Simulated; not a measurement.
**Polarisability and absorbance of two-dimensional Sr2EuN2 (model structure)**

The cell holds 5 atoms: 1 Eu, 2 Sr and 2 N. Its edges and angles: a = 3.750 Å, b = 6.495 Å, c = 20.590 Å, α = 90.0°, β = 90.0°, γ = 150.0°. All Ca replaced by Eu in a single layer of Sr2CaN2. Vacuum lies along c.

```
method                    : DFT, PBE, plane-wave PAW, default files, scalar-relativistic, independent-particle optical response without local fields (and 2 further levels or steps)
program                   : unnamed code
settings of one run       : response mesh 27×27×1, line width 0.05 eV, carrier damping 0.05 eV, cutoff 420 eV, Fermi-Dirac occupations, smearing width 0.1 eV, geometry relaxed, collinear spin, starting moments 7 0 0 0 0 μB
cost                      : 3 runs, 8.4 min in all on 4 threads of Arm Neoverse V2, shared host (the runs of this entry)
notes                     : The run is spin-polarised, with a total moment of 6.39 μB a cell (absolute 6.90). Values taken over the cell’s volume include its vacuum. The program’s warnings: optics on partly filled bands. The Fermi-Dirac width of 0.1 eV acts as an electron temperature of 1200 K in the carriers’ term. In the base run ε includes the program’s bounded estimate of what the bands above those summed add. Open f shells are treated without a Hubbard term, which puts f bands too near the Fermi level. Spin-orbit coupling is left out although heavy atoms are present. The magnetic state comes from one start and need not be the lowest.
gap on the path           : 0 eV
strongest absorbance peak : 8.10 eV
peak absorbance           : 15.5 %
```

At this level (PBE, independent particles) the Sr2EuN2 sheet is metallic or nearly so and absorbs 5.0 % of green light at normal incidence. In the base run the highest peak of the absorbance, the carriers’ rise at the lowest energies apart, is 15.5 % of normally incident light, at 8.10 eV (E ∥ x, up to 10 eV).

[Logs are printed without paths, hosts, clocks, repeated set-up lines and the standing remarks that a program may print on its own settings, such as how far it seeks lower states.]

[Hosts, paths, dates, database ids (printed as entryN), source tags and the programs' standing remarks are cut or masked in the printed files.]
